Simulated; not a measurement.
# BP (F-43m): H_i (antibonding, by P), q = +1, part 2 of 2

Aim: the structure, spin and electronic states of H_i (antibonding, by P) in BP (F-43m) with charge +1. The model is a cell of 54 host atoms with 1 H put in.

Plane-wave PAW DFT, r2SCAN; relaxation and single points of a defect supercell at fixed charge in a uniform background.

So far. Step 2 (Relaxing the atoms, r2SCAN): Among the atoms that came to bonding distance: B33–H55 1.26 Å (from 1.98).

## 3. Levels and charges at this geometry

Level of this step: plane-wave PAW DFT, r2SCAN; single point of a charged defect supercell on the structure relaxed with r2SCAN; PAW set soft_1.

This run also reports how far each state near the gap is spread.

File qp1.point/input.yaml:

```yaml
crystal:
  checkpoint: "../qp1.relax.run"
  host: checkpoint
total_charge: 1
basis:
  ecutwfc: 500
  xc_grid: 2
hamiltonian:
  xc: r2scan
  pseudopotentials: { kind: paw, paw: { folder: soft_1 } }
kpoints:
  mp_grid: { grid: [2, 2, 2], shift: [0.5, 0.5, 0.5] }
scf:
  occupations: { method: fixed }
  max_iter: 60
output:
  forces: true
  eigenvalues: true
  charged_corrections:
    epsilon: 9.31
    static_epsilon: 9.42
    defect_position: [0.189277, 0.522611, 0.522611]
  eigenstates: { localisation: true }
  populations: true
  band_densities: [{ bands: [v1, v1] }, { bands: [c1, c1] }]
  write_density: true
  write_potential: true
  volumetric_format: npy
  elf: true
checkpoint:
  read: "../qp1.relax.run"
  write: "../qp1.point.run"
  compress: false
  write_wavefunctions: false
  write_every: 100000
```

The run is started by

```
$ dft run input.yaml --threads 4 --pin off --max-ram 7536MiB --backend cpu --events-out ev --progress --plain --runs-dir out
```

Numbers of over 12 decimals in the logs are rounded to 6 here.

Log:

```text
[...]
crystal.checkpoint: the structure is that of <dir>, a `relax` run, at its step 12: its result, under r2scan at a charge of 1 e; 55 atoms read, 0 with a starting moment; crystal.structure_sha256 for this input is
[...]
Crystal: 55 atoms, lattice volume = 602.196 Å³
Basis set: ecut = 500 eV, 15353 PW (Γ), exchange–correlation on 144×144×144 points (8 copies of the dense FFT grid, shifted against one another)
Bands: 163, of which v1, the nominal top of the filled ones, is band 108 counted from 1 (107 counted from 0)
Symmetry: 1 space group operations
[...]
k-points: 4 of 8 (time reversal used)
[...]
SCF iter   1: F=—  HF=-24773.634726 eV  |F-HF|=—  |Δ(HF+E_count)|=         —  Δρ=5.47e-7  dr2=1.62e-9  dr2_τ=3.40e-11  ethr=2.38e-12  ⟨swp⟩=3.0  Hψ=1534  notcnv=0
[...]
SCF iter   2: F=-24773.634726 eV  HF=-24773.634726 eV  |F-HF|=4.73e-10  |Δ(HF+E_count)|=  7.31e-10  Δρ=3.48e-7  dr2=6.38e-10  dr2_τ=1.23e-11  ethr=1.00e-12  ⟨swp⟩=7.0  Hψ=2887  notcnv=0
SCF 1 converged in 2 iterations: F = -24773.634726 eV  dr2 = 6.38e-10
[...]
SCF converged after 2 iterations
Free energy (F): -24773.634726 eV
[...]
Internal energy: -24773.634726 eV  (E = F + TS)
E sigma→0 (E₀):  -24773.634726 eV
Fermi energy:    9.612243 eV
[...]
--- Forces (eV/Å), atoms counted from 1 ---
  atom   1  B      0.00055239    -0.00069654     0.00030915
  atom   2  P     -0.00122255    -0.00028406     0.00087551
  [... 1 atom left out ...]
  atom   4  P      0.00015263    -0.00087982    -0.00037969
  [... 3 atoms left out ...]
  atom   8  P     -0.00071606    -0.00122266     0.00027928
  [... 1 atom left out ...]
  atom  10  P     -0.00155790    -0.00273715    -0.00031750
  [... 4 atoms left out ...]
  atom  15  B      0.00013223     0.00002446     0.00002530
  [... 1 atom left out ...]
  atom  17  B      0.00086357     0.00138724    -0.00030130
  [... 9 atoms left out ...]
  atom  27  B     -0.00035320     0.00004704     0.00060842
  [... 1 atom left out ...]
  atom  29  B      0.00111561     0.00154576    -0.00001473
  [... 3 atoms left out ...]
  atom  33  B      0.00002957     0.00030185    -0.00018995
  [... 12 atoms left out ...]
  atom  46  P     -0.00090352    -0.00040758    -0.00005974
  [... 8 atoms left out ...]
  atom  55  H      0.00129849     0.00215029     0.00036615
  max |Σ_I F_I| component: 4.32e-3 eV/Å
--- Charged-cell corrections in eV (Makov–Payne, q = +1.000 e, ε = 9.310 of the electrons, 9.420 with the ions) ---
[...]
E_corr1          = +0.264504  (monopole, q²α_M/2εL)
  F Makov-Payne    = n/a  (the rows are of the electrons' constant alone; dft place-levels tells what screens the charge)
[...]
--- Band table (eV) ---
[...]
[... further k-points left out ...]
--- Löwdin populations: 55 sites ---
  site symbol       q [e]
     0      B      3.6643
     1      P      4.2462
  [... 1 atom left out ...]
     3      P      4.2555
  [... 3 atoms left out ...]
     7      P      4.2224
  [... 1 atom left out ...]
     9      P      4.1443
  [... 4 atoms left out ...]
    14      B      3.6664
  [... 1 atom left out ...]
    16      B      3.6750
  [... 9 atoms left out ...]
    26      B      3.6664
  [... 1 atom left out ...]
    28      B      3.6756
  [... 3 atoms left out ...]
    32      B      3.5170
  [... 12 atoms left out ...]
    45      P      4.2560
  [... 8 atoms left out ...]
    54      H      0.8707
  spilling = 0.008535 (of n_electrons = 216.000000)
--- Band densities, each state counted as filled ---
  window                                       electrons  max residual (eV)  cut levels
  bands: [v1, v1]                               2.000000             2.4e-9           0
  bands: [c1, c1]                               2.000000             1.6e-5           0
```

Elapsed: 7.6 s, on 4 threads of AMD EPYC 9R45, shared host; peak memory 2.6 GiB.

From eigenstates.tsv, first k-point; energies on the run's zero. The participation number counts the atoms that a state is spread over, of 55; bands count from 0.

```csv
spin,band,energy (eV),occupation,participation,largest share on,share
both,102,8.298,2.00,48.0,B23,0.03
both,103,8.631,2.00,53.2,B43,0.02
both,104,8.634,2.00,52.9,B7,0.02
both,105,8.845,2.00,52.5,B7,0.03
both,106,9.601,2.00,52.4,B37,0.03
both,107,9.612,2.00,52.6,B37,0.02
both,108,11.130,0.00,18.4,P10,0.17
both,109,11.552,0.00,48.8,H55,0.04
both,110,11.716,0.00,53.9,P8,0.02
both,111,11.809,0.00,48.2,B33,0.03
both,112,11.977,0.00,49.4,B33,0.04
```

Under r2SCAN at the first k-point of a 2×2×2 shifted mesh, the highest filled state is spread over 53 of 55 atoms, and the lowest empty one, 1.52 eV above it, is spread over 18 of 55 atoms.

Valence electrons by atom (Löwdin), nearest atoms first, with the excess over far atoms of the same element, which can also hold differences between inequivalent host sites (the log counts sites from 0):

```csv
atom,distance from the centre (Å),electrons,excess
H55,0.86,0.871,-
P10,1.51,4.144,-0.100
B29,2.03,3.676,0.013
B17,2.03,3.675,0.012
B33,2.11,3.517,-0.146
P4,2.16,4.255,0.011
P46,2.17,4.256,0.012
P8,2.27,4.222,-0.022
```

Smooth density of the highest filled band in the bc plane at fractional x = 0.189, through the centre, with atoms of P within 0.45 Å of it.

Ten steps, logarithmic in the rise over the least value, from '_' (0.00 × 1e-2 Å⁻³) to '@' (1.29 × 1e-2 Å⁻³), each cell a mean:
```
**====++**##@@@@%%++--==++****%%@@%%**--==++**##@@@@@@
%%++::--==++%%@@@@##==::--==++##@@@@##++--====++%%@@@@
%%**--....::++%%@@%%++::......++%%@@%%++::....::++%%@@
%%**==..____--**####++--______--**####++--______--**%%
****==::____..--++**++--..____::==****++--..____..==**
++++==--::......--==++====--....--==++++==--::::..::==
--==++++++++++==::--==++++++====------++++++++++++==::
----++****######**----++**********++::==++****##%%##**
**--==++**##@@@@%%**----==++**##%%##++--==++**##@@@@%%
%%++::--==++%%@@@@%%++::::::--**%%%%**==::--==++%%@@@@
%%**--....::++%%@@%%**--..__..==**##**==::....::++%%@@
##**--______::++####**==....::==++**++--..______--**##
**++==::____..--++**++==::__..==++++==--::..____..==++
++++++--::::....--++++++--::__..--====------::::..::==
==++++++++++++==::==++++++======--::::====++++++++--::
--==++****######++--==++******####**----++++**######++
++====++**##@@@@%%++--==++++**%%@@%%**====++++##%%@@%%
##==--====++%%@@@@##==::----==##@@@@##++----==++##@@@@
##++::....::++%%@@%%++::......++%%@@%%**--....::++##%%
**++::______::++####**--..__..==##%%##**--______--**##
++++--..____..--++**++==::____::++**##++--..____..==++
==++====--::....--++++++==::....::==++++==--::::..::--
--++++++++++==--::==++**++++====--::--++++++++++++==--
====++****######++--==********####++--==++****##%%##**
```
Columns run along b (9.5 Å), rows up along c (9.5 Å). Atoms in or near the plane, at fractional coordinates: P at (0.25, 0.92), P at (0.57, 0.62), P at (0.92, 0.25).

Smooth density of the lowest empty band in the bc plane at fractional x = 0.189, through the centre, with atoms of P within 0.45 Å of it.

Ten steps, logarithmic in the rise over the least value, from '_' (0.00 Å⁻³) to '@' (0.10 Å⁻³), each cell a mean:
```
........::----::____............::--::::............__
::....::--====--..----========--::====--::::::--::....
::::::::--==++==::==++++****++++----++==--::::----::::
::::::::----====::--++**######**==::======--::::--::::
..::::::::----::....==**##%%%%##**--::--------::::::..
..::::::::::::......--++##@@@@@@##++::::::--::::::....
..::::::::::::..____..==**%%@@@@%%**--......::::::....
....::::::::::..______..::++%%%%%%**::______..::::..__
....::::::::::....____..::--======--::....__......____
::::::::::----........::--++####%%%%##++--::::::::....
::::::::::------::::::::--==**##%%%%%%##++--------::::
::--::::::--------::::::----==++********++==------::::
::--::::::::::::::::::::------====------====----::::::
----::::::::::::::::::----------==++====----------::::
::::::::::::::::::::::::----------==++++======----::::
::::......::::::..__....::::----------====--------::::
....__....::....______....::::::::::::....::::::::....
::......::::::....::::::::--==--..------::::::::::..::
==--::::::----::::::------==++**++--====--------------
====----::::--::..::------==++****++------------------
--==------::::::....::------==++++++--::::------::::::
::--------::::........::::------====--::..::::::::....
..::----::::::....__....::::::::::----::......::::..__
....::::::::::::__________..::::::::::::............__
```
Columns run along b (9.5 Å), rows up along c (9.5 Å). Atoms in or near the plane, at fractional coordinates: P at (0.25, 0.92), P at (0.57, 0.62), P at (0.92, 0.25).

Electrostatic potential energy in the bc plane at fractional x = 0.189, through the centre, with atoms of P within 0.45 Å of it. With pseudopotentials it is smooth inside the atoms' cores, unlike the true potential.

Ten even steps from '_' (-35 eV) to '@' (12 eV), each cell a mean:
```
%%@@@@@@%%==____--##@@@@@@%%==____--%%@@@@@@%%==____--
++%%@@@@@@**..____++%%@@@@@@**..____++%%@@@@@@**..____
==%%@@@@@@%%**--::++%%@@@@@@%%++::..==%%@@@@@@%%**::..
##%%@@@@@@@@@@%%####%%@@@@@@@@%%##**##%%@@@@@@@@@@##**
@@@@@@@@@@@@@@@@@@@@@@@@@@@@@@@@@@@@@@@@@@@@@@@@@@@@@@
@@@@@@@@@@@@@@@@@@@@@@@@@@%%%%%%@@@@@@@@@@@@@@@@@@@@@@
@@@@@@@@@@%%%%@@@@@@@@@@@@##++++##%%@@@@@@@@@@%%%%@@@@
@@@@@@@@%%**==++%%@@@@@@@@**::__..++%%@@@@@@%%**==++%%
##@@@@@@%%==____--##@@@@@@##::____..##@@@@@@%%==____--
==%%@@@@@@**..____==%%@@@@@@**::____++%%@@@@@@**::____
==##@@@@@@%%**::..==##@@@@@@%%##++==**%%@@@@@@%%**::..
##%%@@@@@@@@@@%%**##%%@@@@@@@@%%%%%%%%@@@@@@@@@@@@%%**
@@@@@@@@@@@@@@@@@@@@@@@@@@@@@@%%%%%%@@@@@@@@@@@@@@@@@@
@@@@@@@@@@@@@@@@@@@@@@@@@@@@@@@@%%%%@@@@@@@@@@@@@@@@@@
@@@@@@@@@@%%%%@@@@@@@@@@@@@@%%%%@@@@@@@@@@@@@@%%%%@@@@
@@@@@@@@%%++==++%%@@@@@@@@%%**++**%%@@@@@@@@%%**==++##
##@@@@@@%%==____--##@@@@@@%%==....==%%@@@@@@%%==____::
==%%@@@@@@**..____++%%@@@@@@++..____++%%@@@@@@**..____
==##@@@@@@%%**::..==%%@@@@@@%%==..__==%%@@@@@@%%**::..
##%%@@@@@@@@@@%%####%%@@@@@@@@%%**++**%%@@@@@@@@@@##**
@@@@@@@@@@@@@@@@@@@@@@@@@@@@@@@@@@@@%%@@@@@@@@@@@@@@@@
@@@@@@@@@@@@@@@@@@@@@@@@@@@@@@@@@@@@@@@@@@@@@@@@@@@@@@
@@@@@@@@%%%%%%%%@@@@@@@@@@@@%%%%@@@@@@@@@@@@@@%%%%@@@@
@@@@@@@@%%++--++##@@@@@@@@%%++==++%%@@@@@@@@%%**==++%%
```
Columns run along b (9.5 Å; values clipped at the 3rd and 97th percentile), rows up along c (9.5 Å). Atoms in or near the plane, at fractional coordinates: P at (0.25, 0.92), P at (0.57, 0.62), P at (0.92, 0.25).

From the caveats of place-levels on the r2SCAN run of this state at a 2×2×2 shifted mesh, each cut to its opening words:

- charge +1: it parts from the run at its places by a charge that spreads by about 2.6 Å along one vector (1.3 Å or more is wide), by its potential at epsilon 9.31, taken [...]

## 4. What came out

| Property | Result |
| --- | --- |
| charge | +1 |
| total moment | none, the run has no spin polarisation |
| energy gained in the first finished relaxation of this state as set up | 3.03 eV, from the start as set up |
| largest displacement from the places given at the start | 0.86 Å |
| neighbours of H55 | B 1.26, P 1.51, P 1.97, B 2.40, B 2.42, B 2.69, B 2.71, P 2.73, P 2.74 Å |
| highest filled state at the first k-point | spread over 53 of 55 atoms |
| lowest empty state at the first k-point | 1.52 eV above it, spread over 18 of 55 atoms |

What this shows: At charge +1 the cell relaxes by 3.03 eV from its start (a figure that depends in part on that start) in its first finished relaxation; after the last one (r2SCAN) atoms stand up to 0.86 Å from the places given at the start; at the first k-point the highest filled state is spread over 53 of 55 atoms and the lowest empty one lies 1.52 eV above it. place-levels (r2SCAN) holds charge +1 at 0 μB, and puts (+1/0) at 0.73 eV (no change of the lowest state) above the valence top, with a gap of 1.34 eV. The energy fell by 3.031 eV from the randomly displaced start; against the sites as typed, H55 ends farthest off, by 0.86 Å. H55 ends 0.86 Å from where it was put, so the defect's name tells the start alone. Against a neutral run at the same places, place-levels reads the difference in charge as wide (2.55 Å where it is widest against the cell, wide from 1.34 Å); the carrier so read can be that of either run. Keep in mind: r2SCAN makes the gap too small and tends to spread out bound carriers.

[Logs are printed without paths, hosts, clocks, repeated set-up lines and the standing remarks that a program may print on its own settings, such as how far it seeks lower states.]

[Hosts, paths, dates, database ids (printed as entryN), source tags and the programs' standing remarks are cut or masked in the printed files.]

[A defect's name tells the site on which it was built; relaxed atoms can leave that site.]

[For some hosts the program warned that the k-mesh of the response run may be too coarse for force constants and the static dielectric constant; such warnings are not shown here.]
